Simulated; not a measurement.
**V_O-V_Sr in SrO (Fm-3m), charge +1**

How does the lattice of SrO (Fm-3m) respond to V_O-V_Sr at charge +1, and which states lie at the filling edge? The model is a cell of 54 host atoms with 1 O and 1 Sr taken out.

Calculated with an electronic-structure code; plane-wave PAW DFT, r2SCAN; relaxation and single points of a defect supercell at fixed charge in a uniform background.

### Step 1. The starting structure

The cell holds 52 atoms: 26 Sr and 26 O. Its edges and angles: a = 10.947 Å, b = 10.947 Å, c = 10.947 Å, α = 60.0°, β = 60.0°, γ = 60.0°. It derives from SrO (space group Fm-3m). Nearest the centre at fractional (0.583, 0.583, 0.417): O33 at 2.88 Å, O45 at 2.88 Å, Sr30 at 2.88 Å, Sr42 at 2.88 Å, O35 at 2.88 Å, O47 at 2.88 Å, Sr44 at 2.88 Å, Sr32 at 2.88 Å. The cell carries charge +1.

Known beforehand: the electronic dielectric constant, 3.86, and the static one, 21.43, computed on the host (DFPT, PBEsol, on the r2SCAN cell), and a cell off the functional's own equilibrium shifts the ionic part.

The cell's shortest repeat is 10.9 Å.

The run is spin-polarised, with the moment locked to 1 μB.

### Step 2. Relaxation, r2SCAN

Each atom starts 0.05 Å or so off its site in a random direction: a symmetric start keeps its symmetry, and would miss off-centre moves and Jahn–Teller distortions. Forces are taken at one point at (¼, ¼, ¼). The cell holds 1 electron fewer than the neutral one, with a uniform background that keeps it neutral on the whole. The electron count is odd, so at least one spin is unpaired; this run locks the moment at 1 μB.

The input, qp1_M1.relax/input.yaml:

```yaml
crystal:
  lattice:
    - [0.0, 7.74040792, 7.74040792]
    - [7.74040792, 0.0, 7.74040792]
    - [7.74040792, 7.74040792, 0.0]
  atoms:
    - { symbol: Sr, position: [0.16666667, 0.16666667, 0.16666667] }
    - { symbol: O, position: [0.0, 0.0, 0.0] }
    - { symbol: Sr, position: [0.16666667, 0.16666667, 0.5] }
    - { symbol: O, position: [0.0, 0.0, 0.33333333] }
    - { symbol: Sr, position: [0.16666667, 0.16666667, 0.83333333] }
    - { symbol: O, position: [0.0, 0.0, 0.66666667] }
    - { symbol: Sr, position: [0.16666667, 0.5, 0.16666667] }
    - { symbol: O, position: [0.0, 0.33333333, 0.0] }
    - { symbol: Sr, position: [0.16666667, 0.5, 0.5] }
    - { symbol: O, position: [0.0, 0.33333333, 0.33333333] }
    - { symbol: Sr, position: [0.16666667, 0.5, 0.83333333] }
    - { symbol: O, position: [0.0, 0.33333333, 0.66666667] }
    - { symbol: Sr, position: [0.16666667, 0.83333333, 0.16666667] }
    - { symbol: O, position: [0.0, 0.66666667, 0.0] }
    - { symbol: Sr, position: [0.16666667, 0.83333333, 0.5] }
    - { symbol: O, position: [0.0, 0.66666667, 0.33333333] }
    - { symbol: Sr, position: [0.16666667, 0.83333333, 0.83333333] }
    - { symbol: O, position: [0.0, 0.66666667, 0.66666667] }
    - { symbol: Sr, position: [0.5, 0.16666667, 0.16666667] }
    - { symbol: O, position: [0.33333333, 0.0, 0.0] }
    - { symbol: Sr, position: [0.5, 0.16666667, 0.5] }
    - { symbol: O, position: [0.33333333, 0.0, 0.33333333] }
    - { symbol: Sr, position: [0.5, 0.16666667, 0.83333333] }
    - { symbol: O, position: [0.33333333, 0.0, 0.66666667] }
    - { symbol: Sr, position: [0.5, 0.5, 0.16666667] }
    - { symbol: O, position: [0.33333333, 0.33333333, 0.0] }
    - { symbol: O, position: [0.33333333, 0.33333333, 0.33333333] }
    - { symbol: Sr, position: [0.5, 0.5, 0.83333333] }
    - { symbol: O, position: [0.33333333, 0.33333333, 0.66666667] }
    - { symbol: Sr, position: [0.5, 0.83333333, 0.16666667] }
    - { symbol: O, position: [0.33333333, 0.66666667, 0.0] }
    - { symbol: Sr, position: [0.5, 0.83333333, 0.5] }
    - { symbol: O, position: [0.33333333, 0.66666667, 0.33333333] }
    - { symbol: Sr, position: [0.5, 0.83333333, 0.83333333] }
    - { symbol: O, position: [0.33333333, 0.66666667, 0.66666667] }
    - { symbol: Sr, position: [0.83333333, 0.16666667, 0.16666667] }
    - { symbol: O, position: [0.66666667, 0.0, 0.0] }
    - { symbol: Sr, position: [0.83333333, 0.16666667, 0.5] }
    - { symbol: O, position: [0.66666667, 0.0, 0.33333333] }
    - { symbol: Sr, position: [0.83333333, 0.16666667, 0.83333333] }
    - { symbol: O, position: [0.66666667, 0.0, 0.66666667] }
    - { symbol: Sr, position: [0.83333333, 0.5, 0.16666667] }
    - { symbol: O, position: [0.66666667, 0.33333333, 0.0] }
    - { symbol: Sr, position: [0.83333333, 0.5, 0.5] }
    - { symbol: O, position: [0.66666667, 0.33333333, 0.33333333] }
    - { symbol: Sr, position: [0.83333333, 0.5, 0.83333333] }
    - { symbol: O, position: [0.66666667, 0.33333333, 0.66666667] }
    - { symbol: Sr, position: [0.83333333, 0.83333333, 0.16666667] }
    - { symbol: O, position: [0.66666667, 0.66666667, 0.0] }
    - { symbol: Sr, position: [0.83333333, 0.83333333, 0.5] }
    - { symbol: Sr, position: [0.83333333, 0.83333333, 0.83333333] }
    - { symbol: O, position: [0.66666667, 0.66666667, 0.66666667] }
  host:
    repeats: [3, 3, 3]
    atoms:
      - { symbol: Sr, position: [0.5, 0.5, 0.5] }
      - { symbol: O, position: [0.0, 0.0, 0.0] }
total_charge: 1
basis:
  ecutwfc: 500
  xc_grid: 2
hamiltonian:
  xc: r2scan
  pseudopotentials: { kind: paw, paw: { folder: soft_1 } }
kpoints:
  mp_grid: { grid: [1, 1, 1], shift: [0.25, 0.25, 0.25] }
magnetization:
  spin_polarized: true
  initial_magnetization: 1
  spin_locking: { lock_magnetization: hard }
scf:
  occupations: { method: fixed }
  max_iter: 80
output:
  forces: true
  charged_corrections:
    epsilon: 3.86
    static_epsilon: 21.43
    defect_position: [0.583333, 0.583333, 0.416667]
relax:
  f_tol: 0.02
  max_steps: 80
  random_displacement: { amplitude: 0.05, seed: 6488 }
checkpoint:
  write: "../qp1_M1.relax.run"
  compress: false
  write_wavefunctions: true
  write_every: 100000
```

Run with:

```sh
dft run input.yaml --threads 4 --pin off --max-ram 15073MiB --backend cpu --events-out ev --progress --plain --runs-dir out
```

Numbers of over 12 decimals in the logs are rounded to 6 here.

What it wrote:

```text
[... repeated set-up lines and file paths are left out, and long positions are rounded to six places ...]
Warning: This run holds its total moment fixed (magnetization.spin_locking.lock_magnetization: hard) and mixes its density by anderson or broyden (scf.mixing.algorithm, typed or taken by auto). [...]
Engine: dft, aarch64-unknown-linux-gnu
Pseudopotentials: kind: paw
Pseudopotential: Sr, paw, valence charge 10, recommended cutoff 500 eV (meta_gga), soft_1/Sr.paw
Pseudopotential: O, paw, valence charge 6, recommended cutoff 500 eV (meta_gga), soft_1/O.paw
Functional definition: r2SCAN
  parameter k0 = 0.174
  parameter k1 = 0.065
  parameter a1 = 4.9479
  exchange = r2scan_x(k0 = k0, k1 = k1, a1 = a1)
  correlation = r2scan_c
Crystal: 52 atoms, lattice volume = 927.516 Å³
Basis set: ecut = 500 eV, 23505 PW (Γ), exchange–correlation on 160×160×160 points (8 copies of the dense FFT grid, shifted against one another)
Bands: 260, of which v1, the nominal top of the filled ones, is band 208 counted from 1 (207 counted from 0)
Symmetry: 1 space group operations
k-points: 1
Non-local potential: Sr, projectors of the file, l = 0: 3, l = 1: 2, l = 2: 2
Non-local potential: O, projectors of the file, l = 0: 2, l = 1: 2, l = 2: 1
PAW form: soft (Blöchl's): semilocal exchange-correlation on the pseudo side does not see the compensation charge
PAW frozen core: Sr, regenerated for the run's functional (the file was generated under x = pbe(κ = 0.804, μ = 0.219515), c = pbe(β = 0.066725))
PAW frozen core: O, regenerated for the run's functional (the file was generated under x = pbe(κ = 0.804, μ = 0.219515), c = pbe(β = 0.066725))
PAW one-centre angular grid: Sr, 302 points (default); XC on 160 Gauss nodes
PAW one-centre angular grid: O, 302 points (default); XC on 160 Gauss nodes
Initial density: superposition of atomic densities (chi_scale 0.1, normalization cell, long waves kept (reshape's long-wave potential 0.30 eV rms))
Starting moments: Σ|m| = 1 μB on 52 of 52 sites
Initial wavefunctions: pseudopotential atomic-orbital guess
Functional: x = r2scan, c = r2scan; τ floored in thin density (d = 2e-4 eV/Å³)
SCF iter   1: F=—  HF=-107308.083050 eV  |F-HF|=—  |Δ(HF+E_count)|=         —  Δρ=4.07e-2 (↑3.59e-2 ↓4.07e-2)  dr2=5.04e1  dr2_τ=5.32e-1  dr2_m=4.23e-1  M=1.000 μB ∫|m|=1.094 μB  β_m=1.20  ethr=3.10e-3  ⟨swp⟩=13.0  Hψ=3590  notcnv=0  defer=100
preconditioner: auto → Resta (q_TF=auto, 2.386 Å⁻¹)  ε∞=3.1  [insulator: Δε(μ)=0.159 eV  Ē_g=15.897 eV  n_scr=180 (ndim 8)  ℏωp=23.2 eV  f_vac=0.003  ε∞_Penn≈3.1]
spin=Collinear: Resta preconditioning applied to the charge; magnetization (m = ρ↑ − ρ↓) channel mixes plain (no charge-response kernel on spin).
SCF iter   2: F=—  HF=-107304.131304 eV  |F-HF|=—  |Δ(HF+E_count)|=    3.95e0  Δρ=2.27e-2 (↑1.63e-2 ↓2.27e-2)  dr2=1.47e1  dr2_τ=2.80e-1  dr2_m=6.02e-1  M=1.000 μB ∫|m|=1.232 μB  β_m=1.20  ethr=3.10e-3  ⟨swp⟩=3.0  Hψ=933  notcnv=0  defer=100  κ⁻¹=1.0e0(r=1)
SCF iter   3: F=—  HF=-107304.031703 eV  |F-HF|=—  |Δ(HF+E_count)|=   9.96e-2  Δρ=1.22e-2 (↑1.19e-2 ↓1.22e-2)  dr2=7.29e0  dr2_τ=5.08e-2  dr2_m=1.78e-2  M=1.000 μB ∫|m|=1.241 μB  β_m=1.20  ethr=3.10e-3  ⟨swp⟩=3.0  Hψ=801  notcnv=0  defer=101  κ⁻¹=8.4e-2(r=2)
SCF iter   4: F=—  HF=-107305.023266 eV  |F-HF|=—  |Δ(HF+E_count)|=   9.92e-1  Δρ=2.17e-2 (↑7.13e-3 ↓2.17e-2)  dr2=8.61e0  dr2_τ=1.13e-1  dr2_m=8.44e-1  M=1.000 μB ∫|m|=1.385 μB  β_m=1.20  ethr=1.76e-3  ⟨swp⟩=4.0  Hψ=468  notcnv=0  defer=100  κ⁻¹=2.4e-2(r=3)
SCF iter   5: F=—  HF=-107304.824521 eV  |F-HF|=—  |Δ(HF+E_count)|=   1.99e-1  Δρ=1.44e-2 (↑6.34e-3 ↓1.44e-2)  dr2=4.94e0  dr2_τ=4.48e-2  dr2_m=3.08e-1  M=1.000 μB ∫|m|=1.308 μB  β_m=1.20  ethr=1.76e-3  ⟨swp⟩=2.0  Hψ=732  notcnv=0  defer=99  κ⁻¹=4.2e-3(r=4)
SCF iter   6: F=—  HF=-107305.019068 eV  |F-HF|=—  |Δ(HF+E_count)|=   1.95e-1  Δρ=1.96e-2 (↑3.86e-3 ↓1.96e-2)  dr2=4.53e0  dr2_τ=9.92e-2  dr2_m=9.01e-1  M=1.000 μB ∫|m|=1.419 μB  β_m=1.20  ethr=1.19e-3  ⟨swp⟩=3.5  Hψ=1221  notcnv=0  defer=99  κ⁻¹=1.2e-3(r=5)
SCF iter   7: F=—  HF=-107305.205886 eV  |F-HF|=—  |Δ(HF+E_count)|=   1.87e-1  Δρ=1.20e-2 (↑2.03e-3 ↓1.20e-2)  dr2=2.20e0  dr2_τ=3.40e-2  dr2_m=2.74e-1  M=1.000 μB ∫|m|=1.324 μB  β_m=1.20  ethr=1.09e-3  ⟨swp⟩=3.0  Hψ=920  notcnv=0  defer=101  κ⁻¹=1.0e-3(r=6)
SCF iter   8: F=—  HF=-107305.152297 eV  |F-HF|=—  |Δ(HF+E_count)|=   5.36e-2  Δρ=9.70e-3 (↑1.70e-3 ↓9.70e-3)  dr2=1.46e0  dr2_τ=1.99e-2  dr2_m=1.80e-1  M=1.000 μB ∫|m|=1.315 μB  β_m=1.20  ethr=5.29e-4  ⟨swp⟩=1.5  Hψ=503  notcnv=0  defer=101  κ⁻¹=4.7e-4(r=7)
SCF iter   9: F=—  HF=-107305.081484 eV  |F-HF|=—  |Δ(HF+E_count)|=   7.08e-2  Δρ=7.77e-3 (↑1.26e-3 ↓7.77e-3)  dr2=8.45e-1  dr2_τ=1.24e-2  dr2_m=1.28e-1  M=1.000 μB ∫|m|=1.276 μB  β_m=1.20  ethr=3.52e-4  ⟨swp⟩=2.0  Hψ=676  notcnv=0  defer=101  κ⁻¹=4.1e-4(r=8)
SCF iter  10: F=—  HF=-107305.086128 eV  |F-HF|=—  |Δ(HF+E_count)|=   4.64e-3  Δρ=6.65e-3 (↑1.14e-3 ↓6.65e-3)  dr2=6.84e-1  dr2_τ=9.31e-3  dr2_m=8.95e-2  M=1.000 μB ∫|m|=1.295 μB  β_m=1.20  ethr=2.04e-4  ⟨swp⟩=1.0  Hψ=432  notcnv=0  defer=101  κ⁻¹=3.3e-4(r=8)
SCF iter  11: F=—  HF=-107305.148814 eV  |F-HF|=—  |Δ(HF+E_count)|=   6.27e-2  Δρ=1.33e-2 (↑7.44e-4 ↓1.33e-2)  dr2=2.60e0  dr2_τ=3.64e-2  dr2_m=3.67e-1  M=1.000 μB ∫|m|=1.314 μB  β_m=1.20  ethr=1.65e-4  ⟨swp⟩=2.0  Hψ=462  notcnv=0  defer=101  κ⁻¹=2.7e-4(r=8)
SCF iter  12: F=—  HF=-107305.096314 eV  |F-HF|=—  |Δ(HF+E_count)|=   5.25e-2  Δρ=7.71e-3 (↑5.56e-4 ↓7.71e-3)  dr2=8.34e-1  dr2_τ=1.18e-2  dr2_m=1.30e-1  M=1.000 μB ∫|m|=1.307 μB  β_m=1.20  ethr=1.65e-4  ⟨swp⟩=2.0  Hψ=549  notcnv=0  defer=101  κ⁻¹=2.0e-4(r=8)
SCF iter  13: F=—  HF=-107305.095068 eV  |F-HF|=—  |Δ(HF+E_count)|=   1.25e-3  Δρ=4.42e-3 (↑2.46e-4 ↓4.42e-3)  dr2=2.72e-1  dr2_τ=3.95e-3  dr2_m=4.07e-2  M=1.000 μB ∫|m|=1.258 μB  β_m=1.20  ethr=1.65e-4  ⟨swp⟩=2.0  Hψ=435  notcnv=0  defer=101  κ⁻¹=4.6e-5(r=8)
SCF iter  14: F=—  HF=-107305.104197 eV  |F-HF|=—  |Δ(HF+E_count)|=   9.13e-3  Δρ=1.14e-2 (↑2.03e-4 ↓1.14e-2)  dr2=1.88e0  dr2_τ=2.62e-2  dr2_m=2.79e-1  M=1.000 μB ∫|m|=1.287 μB  β_m=1.20  ethr=6.56e-5  ⟨swp⟩=1.5  Hψ=433  notcnv=0  defer=101  κ⁻¹=6.4e-5(r=8)
SCF iter  15: F=—  HF=-107305.097966 eV  |F-HF|=—  |Δ(HF+E_count)|=   6.23e-3  Δρ=6.75e-3 (↑1.86e-4 ↓6.75e-3)  dr2=6.54e-1  dr2_τ=9.25e-3  dr2_m=9.78e-2  M=1.000 μB ∫|m|=1.295 μB  β_m=1.20  ethr=6.56e-5  ⟨swp⟩=2.0  Hψ=441  notcnv=0  defer=101  κ⁻¹=1.9e-5(r=8)
[...]
SCF iter   9: F=—  HF=-107307.515422 eV  |F-HF|=—  |Δ(HF+E_count)|=   3.52e-7  Δρ=9.25e-6 (↑3.98e-6 ↓9.25e-6)  dr2=1.36e-6  dr2_τ=2.86e-8  dr2_m=1.67e-7  M=1.000 μB ∫|m|=1.244 μB  β_m=1.20  ethr=1.49e-9  ⟨swp⟩=2.5  Hψ=805  notcnv=0  defer=96  κ⁻¹=1.6e-5(r=8)
SCF iter  10: F=—  HF=-107307.515423 eV  |F-HF|=—  |Δ(HF+E_count)|=   5.71e-8  Δρ=3.40e-6 (↑2.54e-6 ↓3.40e-6)  dr2=2.95e-7  dr2_τ=4.89e-9  dr2_m=9.84e-9  M=1.000 μB ∫|m|=1.244 μB  β_m=1.20  ethr=3.27e-10  ⟨swp⟩=2.0  Hψ=619  notcnv=0  defer=96  κ⁻¹=6.3e-5(r=8)
SCF iter  11: F=—  HF=-107307.515423 eV  |F-HF|=—  |Δ(HF+E_count)|=   6.61e-8  Δρ=3.45e-6 (↑1.59e-6 ↓3.45e-6)  dr2=1.93e-7  dr2_τ=3.55e-9  dr2_m=1.94e-8  M=1.000 μB ∫|m|=1.244 μB  β_m=1.20  ethr=2.41e-11  ⟨swp⟩=4.0  Hψ=1515  notcnv=0  κ⁻¹=1.9e-5(r=8)
SCF iter  12: F=—  HF=-107307.515423 eV  |F-HF|=—  |Δ(HF+E_count)|=   5.53e-9  Δρ=1.61e-6 (↑1.24e-6 ↓1.61e-6)  dr2=4.68e-8  dr2_τ=8.84e-10  dr2_m=1.78e-9  M=1.000 μB ∫|m|=1.244 μB  β_m=1.20  ethr=2.41e-11  ⟨swp⟩=2.0  Hψ=1512  notcnv=0  κ⁻¹=2.6e-5(r=8)
SCF iter  13: F=—  HF=-107307.515423 eV  |F-HF|=—  |Δ(HF+E_count)|=   1.30e-8  Δρ=1.18e-6 (↑6.55e-7 ↓1.18e-6)  dr2=2.36e-8  dr2_τ=4.65e-10  dr2_m=2.30e-9  M=1.000 μB ∫|m|=1.244 μB  β_m=1.20  ethr=1.13e-11  ⟨swp⟩=3.0  Hψ=1252  notcnv=0  κ⁻¹=5.7e-5(r=8)
SCF iter  14: F=—  HF=-107307.515423 eV  |F-HF|=—  |Δ(HF+E_count)|=   5.38e-9  Δρ=6.52e-7 (↑3.06e-7 ↓6.52e-7)  dr2=7.50e-9  dr2_τ=1.43e-10  dr2_m=8.46e-10  M=1.000 μB ∫|m|=1.244 μB  β_m=1.20  ethr=5.70e-12  ⟨swp⟩=3.0  Hψ=1084  notcnv=0  κ⁻¹=9.5e-5(r=8)
SCF iter  15: F=-107307.515423 eV  HF=-107307.515423 eV  |F-HF|=7.13e-10  |Δ(HF+E_count)|=  9.60e-10  Δρ=3.96e-7 (↑1.94e-7 ↓3.96e-7)  dr2=3.05e-9  dr2_τ=5.05e-11  dr2_m=2.67e-10  M=1.000 μB ∫|m|=1.244 μB  ethr=1.81e-12  ⟨swp⟩=2.5  Hψ=937  notcnv=0
SCF 5 converged in 15 iterations: F = -107307.515423 eV  dr2 = 3.05e-9
relax step   5: F+E_penalty+E_count = -107307.51542262 eV  Δ(F+E_penalty+E_count) = -2.351e-3 eV  max|allowed force component| = 1.980e-2 eV/Å  Δτ_max = 0.0077 Å  (15 SCF iters, accepted)
NSCF: frozen V_eff on 1 k-points
the band table was solved once a step of the walk had ended and its energy, with any forces and stress, was formed, with the checks that follow a solve (2790 applications of the Hamiltonian). They found nothing against the state; [...]
iter 1 solved again at ethr=1.00e-12 eV; its pass at ethr=3.10e-3 eV (dr2=3.19e-9 eV) is discarded
SCF iter   1: F=—  HF=-107307.515423 eV  |F-HF|=—  |Δ(HF+E_count)|=         —  Δρ=3.98e-7 (↑1.96e-7 ↓3.98e-7)  dr2=3.10e-9  dr2_τ=5.13e-11  dr2_m=2.67e-10  M=1.000 μB ∫|m|=1.244 μB  β_m=1.20  ethr=1.00e-12  ⟨swp⟩=2.0  Hψ=1854  notcnv=0
SCF iter   2: F=-107307.515423 eV  HF=-107307.515423 eV  |F-HF|=5.97e-10  |Δ(HF+E_count)|=  7.28e-11  Δρ=1.65e-7 (↑1.43e-7 ↓1.65e-7)  dr2=8.83e-10  dr2_τ=1.81e-11  dr2_m=5.24e-11  M=1.000 μB ∫|m|=1.244 μB  ethr=1.00e-12  ⟨swp⟩=2.0  Hψ=883  notcnv=0
SCF 6 converged in 2 iterations: F = -107307.515423 eV  dr2 = 8.83e-10
NSCF: frozen V_eff on 1 k-points
the band table was solved once a step of the walk had ended and its energy, with any forces and stress, was formed, with the checks that follow a solve (1853 applications of the Hamiltonian). They found nothing against the state; [...]
SCF converged after 2 iterations
Stability not checked: this state was not tested for a lower state beside it, because the mixer in use, unlike msr1, does not test its closes by its own steps (another_mixer; see scf.mixing.algorithm and scf.lower_state_search)
Magnetization: 1.0000 μB (208.0000 up, 207.0000 down)
Absolute magnetization: 1.2423 μB (∫|ρ↑−ρ↓|, with the PAW one-centre terms)
Spin contamination: 0.0061 ħ² per cell (⟨S²⟩ above its minimum at these occupations)
Per-site moments (μB) at R_I (Å): [(-0.000337516, 1.061240), (0.109978, 0.990571), (-0.0003363, 1.060783), [... 49 left out ...]
Free energy (F): -107307.515423 eV
Harris-Foulkes:  -107307.515423 eV  (|F-HF|=5.97e-10)
Internal energy: -107307.515423 eV  (E = F + TS)
E sigma→0 (E₀):  -107307.515423 eV
Fermi energy:    7.064759 (↑ 7.017418, ↓ 7.064759) eV
--- Per-component energies (eV) ---
  E_band       = -2040.953839
  E_kinetic    = 10529.406693
  E_local      = -25060.006812  (includes V_loc(G=0)·N_el)
  E_nonlocal   = 7387.642832
  E_hartree    = 7066.747170
  E_xc         = -6178.243964
  E_vxc        = -7155.817847  (∫ρ·V_xc dr)
  E_paw        = -74782.173269  (= ΣΔE_a)
  E_vpaw       = -2287.275718  (= ΣTr[D̂ρ^β])
  E_aug_tail   = 0.006950  (compensation charges beyond the density's cutoff)
  E_vtau       = 411.594807  (kinetic-family band-sum trace: ∫τ·v_τ [+ j·A + Jᵃ·Aᵃ] dr)
  E_ewald      = -26266.267613
  E_core_change = -4.627410  (= ΣΔE_core)
  E_smearing   = -0.000000  (= −TS)
  E_closure    = 0.000000  (closes the sum)
  E_deformation_potential = 17.893349  (in the stress; not in F)
  Σ components = -107307.515423   (vs F -107307.515423, Δ=0.00e0)
--- Forces (eV/Å), atoms counted from 1 ---
  atom   1  Sr     0.00401353    -0.00142210     0.00093207
  atom   2  O      0.00499822    -0.01778711    -0.01938862
  [... 22 atoms left out ...]
  atom  25  Sr     0.00109865     0.00047075     0.00872616
  [... 3 atoms left out ...]
  atom  29  O     -0.00173443    -0.00139785    -0.01120316
  atom  30  Sr     0.00132418    -0.00325961    -0.01101276
  [... 1 atom left out ...]
  atom  32  Sr     0.00599301     0.00446990     0.01371662
  atom  33  O      0.00635077    -0.00638725     0.00801637
  [... 1 atom left out ...]
  atom  35  O     -0.00557462    -0.00046087    -0.01664474
  [... 6 atoms left out ...]
  atom  42  Sr    -0.00066169     0.00180476     0.00425020
  [... 1 atom left out ...]
  atom  44  Sr     0.00090024     0.00914626     0.00946241
  atom  45  O      0.00313902    -0.00321325    -0.01246072
  [... 1 atom left out ...]
  atom  47  O      0.00240008    -0.01211102    -0.00216229
  [... 5 atoms left out ...]
  max |Σ_I F_I| component: 8.36e-3 eV/Å
--- Charged-cell corrections in eV (Makov–Payne, q = +1.000 e, ε = 21.430) ---
  F (periodic)     = -107307.515423  (uncorrected; the corrections below are reported, never added to it)
  E_corr1          = +0.099502  (monopole, q²α_M/2εL)
  F Makov-Payne    = -107307.415921  (F + E_corr1; no measured alignment; for a localised charge, not one spread in a band: unchecked)
  no potential alignment in this run, which stands beside a crystal: run the host's input off dft write-host-input, and read the two finished runs by dft place-levels (neither reads a slab, a wire or a sheet, whose cell leaves a vacuum)
--- Band table (eV) ---
  k-point 0 ↑: bands = ["-26.5080", "-26.4570", "-26.4469", "-26.4440", [... 252 left out ...] "14.9843", "15.0748", "15.1415", "15.1597"]
  k-point 0 ↓: bands = ["-26.5088", "-26.4581", "-26.4481", "-26.4452", [... 252 left out ...] "14.9933", "15.0829", "15.1473", "15.1696"]
--- Relaxed structure (5 steps of the walk, 5 accepted, 0 SCFs on fresh bases) ---
  F+E_penalty+E_count = -107307.51542262 eV   max|allowed force component| = 1.980e-2 eV/Å
  atoms:
    - { symbol: Sr, position: [0.167875, 0.166364, 0.165989] }
    - { symbol: O, position: [-0.002291, -0.004329, 0.003647] }
    [... 22 atoms left out ...]
    - { symbol: Sr, position: [0.501071, 0.499538, 0.171461] }
    [... 3 atoms left out ...]
    - { symbol: O, position: [0.320388, 0.319039, 0.680289] }
    - { symbol: Sr, position: [0.487721, 0.843869, 0.155438] }
    [... 1 atom left out ...]
    - { symbol: Sr, position: [0.487268, 0.843871, 0.513216] }
    - { symbol: O, position: [0.322990, 0.681743, 0.317593] }
    [... 1 atom left out ...]
    - { symbol: O, position: [0.323136, 0.682461, 0.677368] }
    [... 6 atoms left out ...]
    - { symbol: Sr, position: [0.845556, 0.486060, 0.155208] }
    [... 1 atom left out ...]
    - { symbol: Sr, position: [0.844973, 0.485971, 0.513203] }
    - { symbol: O, position: [0.683721, 0.321780, 0.317252] }
    [... 1 atom left out ...]
    - { symbol: O, position: [0.683579, 0.321238, 0.677860] }
    [... 5 atoms left out ...]
```

It took 6.1 min on 4 threads of Arm Neoverse V2, shared host; peak memory 3.7 GiB; 24 min of CPU time.

Step by step:

| step | energy less that of the first step (eV) | largest force component (eV/Å) |
| --- | --- | --- |
| 1 | 0.0000 | 2.2907 |
| 2 | -2.0277 | 0.6917 |
| 3 | -2.4035 | 0.1782 |
| 4 | -2.4182 | 0.0600 |
| 5 | -2.4205 | 0.0198 |

The atoms that moved most (Å, from the sites as typed, ahead of the random displacement, the mean shift of all atoms taken out):

| atom | dx | dy | dz | length |
| --- | --- | --- | --- | --- |
| O47 | -0.001 | 0.212 | 0.038 | 0.215 |
| O35 | 0.211 | -0.002 | 0.044 | 0.215 |
| O45 | -0.208 | 0.002 | 0.043 | 0.213 |
| O33 | 0.000 | -0.207 | 0.037 | 0.211 |
| O29 | 0.000 | 0.000 | -0.211 | 0.211 |
| Sr42 | -0.191 | 0.000 | -0.013 | 0.191 |
| Sr32 | 0.189 | -0.002 | -0.017 | 0.190 |
| Sr30 | 0.000 | -0.187 | -0.013 | 0.188 |

The largest force component ends at 0.0198 eV/Å, within the tolerance of 0.02 eV/Å. The energy fell by 2.42 eV, counted from the randomly displaced start.

Neighbours of the ideal centre at the end:

| atom | distance (Å) |
| --- | --- |
| Sr30 | 3.043 |
| Sr32 | 3.043 |
| Sr44 | 3.050 |
| O33 | 3.051 |
| O35 | 3.052 |
| Sr42 | 3.056 |
| O45 | 3.060 |
| O47 | 3.065 |

(Part 1 of 2 ends here.)

[Logs are printed without paths, hosts, clocks, repeated set-up lines and the standing remarks that a program may print on its own settings, such as how far it seeks lower states.]

[Hosts, paths, dates, database ids (printed as entryN), source tags and the programs' standing remarks are cut or masked in the printed files.]

[A defect's name tells the site on which it was built; relaxed atoms can leave that site.]

[For some hosts the program warned that the k-mesh of the response run may be too coarse for force constants and the static dielectric constant; such warnings are not shown here.]
